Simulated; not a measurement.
# Formation energy and levels of the substitutional impurity Mg_Cs in CsBr (Pm-3m)

Aim: at which Fermi levels does Mg_Cs in CsBr (Pm-3m) change its charge? The model is a cell of 64 host atoms with 1 Cs taken out and 1 Mg put in.

Method: place-levels on PBE runs: charge-transition levels and formation energies with image-charge correction and potential alignment at the atomic sites.

Most raw output is cut from this account.

## 1. The structure

The cell holds 64 atoms: 31 Cs, 32 Br and 1 Mg. Its edges and angles: a = 15.195 Å, b = 15.195 Å, c = 15.195 Å, α = 109.5°, β = 109.5°, γ = 109.5°. It derives from CsBr (space group Pm-3m). Nearest the centre at fractional (0.500, 0.500, 0.500): Mg57 at 0.00 Å, Br8 at 3.80 Å, Br31 at 3.80 Å, Br62 at 3.80 Å, Br46 at 3.80 Å, Br64 at 3.80 Å, Br63 at 3.80 Å, Br61 at 3.80 Å.

As a file:

```xyz
64
Lattice="-8.7729 8.7729 8.7729 8.7729 -8.7729 8.7729 8.7729 8.7729 -8.7729" Properties=species:S:1:pos:R:3 pbc="T T T"
Cs    0.0000    0.0000    0.0000
Cs    4.3865    0.0000    0.0000
Cs    0.0000    4.3865    0.0000
Cs    0.0000    0.0000    4.3865
Br    2.1932    2.1932   -2.1932
Br    2.1932   -2.1932    2.1932
Br   -2.1932    2.1932    2.1932
Br    2.1932    2.1932    2.1932
Cs    4.3865    4.3865   -4.3865
Cs    8.7729    4.3865   -4.3865
Cs    4.3865    8.7729   -4.3865
Cs    4.3865    4.3865    0.0000
Br    6.5797    6.5797   -6.5797
Br    6.5797    2.1932   -2.1932
Br    2.1932    6.5797   -2.1932
Br    6.5797    6.5797   -2.1932
Cs    4.3865   -4.3865    4.3865
Cs    8.7729   -4.3865    4.3865
Cs    4.3865    0.0000    4.3865
Cs    4.3865   -4.3865    8.7729
Br    6.5797   -2.1932    2.1932
Br    6.5797   -6.5797    6.5797
Br    2.1932   -2.1932    6.5797
Br    6.5797   -2.1932    6.5797
Cs    8.7729    0.0000    0.0000
Cs   13.1594    0.0000    0.0000
Cs    8.7729    4.3865    0.0000
Cs    8.7729    0.0000    4.3865
Br   10.9662    2.1932   -2.1932
Br   10.9662   -2.1932    2.1932
Br    6.5797    2.1932    2.1932
Br   10.9662    2.1932    2.1932
Cs   -4.3865    4.3865    4.3865
Cs    0.0000    4.3865    4.3865
Cs   -4.3865    8.7729    4.3865
Cs   -4.3865    4.3865    8.7729
Br   -2.1932    6.5797    2.1932
Br   -2.1932    2.1932    6.5797
Br   -6.5797    6.5797    6.5797
Br   -2.1932    6.5797    6.5797
Cs    0.0000    8.7729    0.0000
Cs    4.3865    8.7729    0.0000
Cs    0.0000   13.1594    0.0000
Cs    0.0000    8.7729    4.3865
Br    2.1932   10.9662   -2.1932
Br    2.1932    6.5797    2.1932
Br   -2.1932   10.9662    2.1932
Br    2.1932   10.9662    2.1932
Cs    0.0000    0.0000    8.7729
Cs    4.3865    0.0000    8.7729
Cs    0.0000    4.3865    8.7729
Cs    0.0000    0.0000   13.1594
Br    2.1932    2.1932    6.5797
Br    2.1932   -2.1932   10.9662
Br   -2.1932    2.1932   10.9662
Br    2.1932    2.1932   10.9662
Mg    4.3865    4.3865    4.3865
Cs    8.7729    4.3865    4.3865
Cs    4.3865    8.7729    4.3865
Cs    4.3865    4.3865    8.7729
Br    6.5797    6.5797    2.1932
Br    6.5797    2.1932    6.5797
Br    2.1932    6.5797    6.5797
Br    6.5797    6.5797    6.5797
```

Known beforehand: the electronic dielectric constant, 2.98, and the static one, 12.14, from a response run on this crystal (DFPT, PBEsol) at that run's own cell.

The cell's shortest repeat is 15.2 Å.

## 2. What was run first

A transition level is the Fermi level at which two charge states cost the same, so each charge needs its own total energy.

The cell holds 1 electron fewer than the neutral one, with a uniform background that keeps it neutral on the whole.

One of the inputs; charge, spin and start change from state to state.

qp1.ideal/input.yaml reads:

```yaml
crystal:
  lattice:
    - [-4.38646812, 4.38646812, 4.38646812]
    - [4.38646812, -4.38646812, 4.38646812]
    - [4.38646812, 4.38646812, -4.38646812]
  atoms:
    - { symbol: Cs, position: [0.0, 0.0, 0.0] }
    - { symbol: Cs, position: [0.0, 0.5, 0.5] }
    - { symbol: Cs, position: [0.5, 0.0, 0.5] }
    - { symbol: Cs, position: [0.5, 0.5, 0.0] }
    - { symbol: Br, position: [0.0, 0.0, 0.5] }
    - { symbol: Br, position: [0.0, 0.5, 0.0] }
    - { symbol: Br, position: [0.5, 0.0, 0.0] }
    - { symbol: Br, position: [0.5, 0.5, 0.5] }
  supercell: [2, 2, 2]
  defects: [{ substitution: { at: 56, symbol: Mg } }]
total_charge: 1
basis:
  ecutwfc: 420
  xc_grid: 2
hamiltonian:
  xc: pbe
kpoints:
  mp_grid: { grid: [1, 1, 1] }
scf:
  occupations: { method: fermi_dirac, width: 0.01 }
  max_iter: 100
output:
  forces: true
  charged_corrections:
    epsilon: 2.98
    static_epsilon: 12.14
    defect_position: [0.5, 0.5, 0.5]
  eigenvalues: true
checkpoint:
  write: "../qp1.ideal.run"
  compress: false
  write_wavefunctions: false
  write_every: 100000
```

Launch:

```
> dft run input.yaml --threads 4 --pin off --max-ram 15073MiB --backend cpu --events-out ev --progress --plain --runs-dir out
```

The energy is taken again at a 2×2×2 shifted mesh, on the structure that the input names.

The run of this state that the levels use, under PBE:

qp1.mesh/input.yaml reads:

```yaml
crystal:
  checkpoint: "../qp1.relax.run"
  host: checkpoint
total_charge: 1
basis:
  ecutwfc: 420
  xc_grid: 2
hamiltonian:
  xc: pbe
kpoints:
  mp_grid: { grid: [2, 2, 2], shift: [0.5, 0.5, 0.5] }
scf:
  occupations: { method: fixed }
  max_iter: 100
output:
  forces: true
  charged_corrections:
    epsilon: 2.98
    static_epsilon: 12.14
    defect_position: [0.5, 0.5, 0.5]
  eigenvalues: true
checkpoint:
  read: "../qp1.relax.run"
  write: "../qp1.mesh.run"
  compress: false
  write_wavefunctions: false
  write_every: 100000
```

First single points under PBE at the zone centre alone; times on 4 threads of Arm Neoverse V1, shared host:

| charge | moment (μB) | occupations | outcome | time |
| --- | --- | --- | --- | --- |
| 0 | 1 | fermi-dirac | converged | 73 s |
| +1 | 0 | fermi-dirac | converged | 31 s |

Relaxations under PBE at the zone centre alone; times on 4 threads of Arm Neoverse V1, shared host:

| charge | moment (μB) | occupations | outcome | steps | largest displacement against the far atoms (Å) | time |
| --- | --- | --- | --- | --- | --- | --- |
| 0 | 1 | fixed | converged | 15 | 1.17 | 8.5 min |
| +1 | 0 | fixed | converged | 17 | 1.67 | 4.4 min |

Single points under PBE at a 2×2×2 shifted mesh; times on 4 threads of Arm Neoverse V1, shared host:

| charge | moment (μB) | occupations | outcome | time |
| --- | --- | --- | --- | --- |
| 0 | 1 | fixed | converged | 10 min |
| +1 | 0 | fixed | converged | 4.5 min |

Distances (Å) from Mg57 to the nearest atoms after relaxation with PBE:

| charge | moment (μB) | 1. | 2. | 3. | 4. | 5. | 6. |
| --- | --- | --- | --- | --- | --- | --- | --- |
| 0 | 1 | Br 2.70 | Br 2.74 | Br 2.74 | Cs 3.91 | Br 4.06 | Cs 4.16 |
| +1 | 0 | Br 2.52 | Br 2.52 | Br 2.52 | Br 2.53 | Cs 4.04 | Cs 4.04 |

## 3. place-levels, PBE, the zone centre alone

levels.ideal.yaml reads:

```yaml
host:
  run: host.ideal.run
states: [q0_M1.ideal.run, qp1.ideal.run]
chemical_potentials:
  Cs:
    energy: -5670.765949
    dataset: <sha256 of the dataset>
  Mg:
    energy: -1923.805022
    dataset: "<sha256 of the dataset>"
```

Launch:

```
> dft place-levels levels.ideal.yaml -- --threads 4 --pin off --max-ram 15073MiB
```

Wall time 0.1 s (4 threads of Arm Neoverse V1, shared host).

Under PBE the gap is 4.25 eV, (+1/0) 0.45 eV.

## 4. Placing the levels, PBE, the zone centre alone

levels.relax.yaml is levels.ideal.yaml with these lines changed:

```diff
-  run: host.ideal.run
-states: [q0_M1.ideal.run, qp1.ideal.run]
+  run: host.relax.run
+states: [q0_M1.relax.run, qp1.relax.run]
```

Launch:

```
> dft place-levels levels.relax.yaml -- --threads 4 --pin off --max-ram 15073MiB
```

Run time: 0.1 s. Hardware: 4 threads of Arm Neoverse V1, shared host.

Under PBE the gap is 4.25 eV, (+1/0) 3.58 eV.

## 5. Placing the levels, PBE, one point at (¼, ¼, ¼)

The energy is taken again at one point at (¼, ¼, ¼), on the same structure.

qp1.quarter/input.yaml reads:

```yaml
crystal:
  checkpoint: "../qp1.relax.run"
  host: checkpoint
total_charge: 1
basis:
  ecutwfc: 420
  xc_grid: 2
hamiltonian:
  xc: pbe
kpoints:
  mp_grid: { grid: [1, 1, 1], shift: [0.25, 0.25, 0.25] }
scf:
  occupations: { method: fixed }
  max_iter: 100
output:
  forces: true
  charged_corrections:
    epsilon: 2.98
    static_epsilon: 12.14
    defect_position: [0.5, 0.5, 0.5]
  eigenvalues: true
  eigenstates: { localisation: true }
  populations: true
checkpoint:
  read: "../qp1.relax.run"
  write: "../qp1.quarter.run"
  compress: false
  write_wavefunctions: false
  write_every: 100000
```

Wall time 77 s (4 threads); peak memory 4.4 GiB; 5 min of CPU time.

levels.quarter.yaml is levels.relax.yaml with these lines changed:

```diff
-  run: host.relax.run
-states: [q0_M1.relax.run, qp1.relax.run]
+  run: host.quarter.run
+states: [q0_M1.quarter.run, qp1.quarter.run]
+geometry_from:
+  q0_M1.quarter.run: q0_M1.relax.run
+  qp1.quarter.run: qp1.relax.run
```

Launch:

```
> dft place-levels levels.quarter.yaml -- --threads 4 --pin off --max-ram 15073MiB
```

Under PBE the gap is 4.26 eV, (+1/0) 3.60 eV; the stage before (PBE, at other k-points) gave a gap of 4.25 eV and levels within 0.02 eV of these.

## 6. Placing the levels, PBE, a 2×2×2 shifted mesh

A charged cell interacts with its images and the background, and its potential has another zero than the host's. place-levels removes the first by a point-charge model, screened by the static dielectric constant since the ions have relaxed around the charge, and the second by comparing potentials at atoms far from the defect.

The host is a run of the defect-free crystal in the same cutoffs, grids and k-points, so that basis and sampling errors cancel in part in the differences. The host is run in a cell of 8 atoms on a matching mesh. Its band edges are searched through the zone by a band path, so the gap is smaller than, or equal to, that on the mesh. Chemical potentials are energies per atom of Cs (bcc) and Mg (hcp), run with the same functional and cutoff.

levels.mesh.yaml reads:

```yaml
host:
  run: host.mesh.run
states: [q0_M1.mesh.run, qp1.mesh.run]
geometry_from:
  q0_M1.mesh.run: q0_M1.relax.run
  qp1.mesh.run: qp1.relax.run
chemical_potentials:
  Cs:
    energy: -5670.765949
    dataset: <sha256 of the dataset>
  Mg:
    energy: -1923.805022
    dataset: "<sha256 of the dataset>"
```

Launch:

```
> dft place-levels levels.mesh.yaml -- --threads 4 --pin off --max-ram 15073MiB
```

The job ended after 0.16 s (4 threads).

Under PBE the gap is 4.26 eV, (+1/0) 3.60 eV; the stage before (PBE, at other k-points) gave a gap of 4.26 eV and levels within 0.00 eV of these.

Levels between the charges placed, in eV above the valence top:

|  | gap (eV) | (+1/0) |
| --- | --- | --- |
| PBE | 4.26 | 3.60 |

Corrections by state:

| charge | moment (μB) | image terms and alignment (eV) | band filling (eV) | ε used | over the lowest of its charge, as the program ranks them, band filling apart (eV) |
| --- | --- | --- | --- | --- | --- |
| +1 | 0.0 | 0.030 | - | 12.14 | 0.000 |
| 0 | 1.0 | 0.000 | - | - | 0.000 |

From the program's caveats on the states, each cut to its opening words:

- charge +1: how wide its charge is, is not read beside other atoms or cores, and a band state would take no correction
- charge +1: its alignment with the host at atomic sites is doubtful: the mean over the far sites moves by +0.0761 eV from their farther parts to their nearer, more than [...]

The host's formation energy from the elements is -1.768 eV per atom; it sets how far the chemical potentials can move.

Limit set by the element alone; other compounds of these elements are not counted. Chemical potentials from the elements' reference states: Br 0.00 eV, Cs -3.54 eV, Mg 0.00 eV. Formation energy by charge state (Br-rich; gap 4.26 eV):

| charge | at valence top (eV) | at conduction bottom (eV) | correction included (eV) |
| --- | --- | --- | --- |
| +1 | -4.33 | -0.07 | 0.03 |
| 0 | -0.73 | -0.73 | 0.00 |

```tsv
Fermi level (eV)	lowest formation energy (eV)
0.00	-4.33
0.39	-3.94
0.77	-3.56
1.16	-3.17
1.55	-2.78
1.94	-2.39
2.33	-2.00
2.71	-1.62
3.10	-1.23
3.49	-0.84
3.87	-0.73
4.26	-0.73
```

Limit set by the element alone; other compounds of these elements are not counted. Chemical potentials from the elements' reference states: Cs 0.00 eV, Br -3.54 eV, Mg 0.00 eV. Formation energies (Cs-rich), with the Fermi level at the valence top and at the conduction bottom (gap 4.26 eV):

| charge | at valence top (eV) | at conduction bottom (eV) | correction included (eV) |
| --- | --- | --- | --- |
| +1 | -0.79 | 3.47 | 0.03 |
| 0 | 2.81 | 2.81 | 0.00 |

```
Fermi level (eV)  lowest formation energy (eV)
            0.00                         -0.79
            0.39                         -0.41
            0.77                         -0.02
            1.16                          0.37
            1.55                          0.75
            1.94                          1.14
            2.33                          1.53
            2.71                          1.92
            3.10                          2.31
            3.49                          2.69
            3.87                          2.81
            4.26                          2.81
```

## 7. The ladder

Levels between neighbouring charges, in eV above each run's own valence top:

|  | gap (eV) | (+1/0) | CPU time a state at this stage (restarts are quicker than cold starts) |
| --- | --- | --- | --- |
| PBE on ideal sites, zone centre alone | 4.25 | 0.45 | 3.3 min |
| PBE, zone centre alone (relaxations) | 4.25 | 3.58 | 25 min |
| PBE, (¼, ¼, ¼) | 4.26 | 3.60 | 8.9 min |
| PBE, 2×2×2 shifted mesh | 4.26 | 3.60 | 29 min |

## 8. Outcome

```json
{"gap of the host": "4.26 eV (PBE)", "level (plus 1/0)": "3.60 eV above the valence top", "lowest of the charges placed, just above the valence top (0.02 eV)": "+1", "lowest of the charges placed, just below the conduction bottom (0.02 eV)": "0", "lowest formation energy at mid-gap of the charges run, Br-rich": "-2.20 eV", "lowest formation energy at mid-gap of the charges run, Cs-rich": "1.34 eV"}
```

What this shows: Of the charges placed (0 and +1), the lowest changes at 3.60 eV (+1/0) above the valence top, in a gap of 4.26 eV. Charges above +1 and below 0 were not placed, so these runs say nothing of levels that involve them. States placed: +1 at 0 μB; 0 at 1 μB. Other spin states or structures, where not listed, weren't placed. At charge 0 and +1 the atom put in ends up to 1.7 Å from its starting place, so the name tells the start alone and the levels can join different sites. Mg is taken at its element; compounds, which aren't counted here, bound the chemical potentials and would shift these formation energies. The lowest formation energy (Br-rich) is negative across the gap, so the defect would form by itself: these chemical potentials lie beyond what competing compounds allow, or the host is unstable against it. Under PBE, relaxing the atoms moves (+1/0) by 3.13 eV from the ideal sites, at the same k-points; the correction is screened differently in the two, so this shift holds that change as well. The program doubts the alignment of potentials for at least one state, a sign that the cell is small. Limits: PBE makes the gap too small and tends to spread out bound carriers; spin–orbit coupling, which can matter with heavy atoms, is left out.

[Logs are printed without paths, hosts, clocks, repeated set-up lines and the standing remarks that a program may print on its own settings, such as how far it seeks lower states.]

[Hosts, paths, dates, database ids (printed as entryN), source tags and the programs' standing remarks are cut or masked in the printed files.]

[Where a table of states has a column of steps, it counts the stored structures, which are thinned; the runs took as many ionic steps or more.]

[A defect's name tells the site on which it was built; relaxed atoms can leave that site.]

[For some hosts the program warned that the k-mesh of the response run may be too coarse for force constants and the static dielectric constant; such warnings are not shown here.]
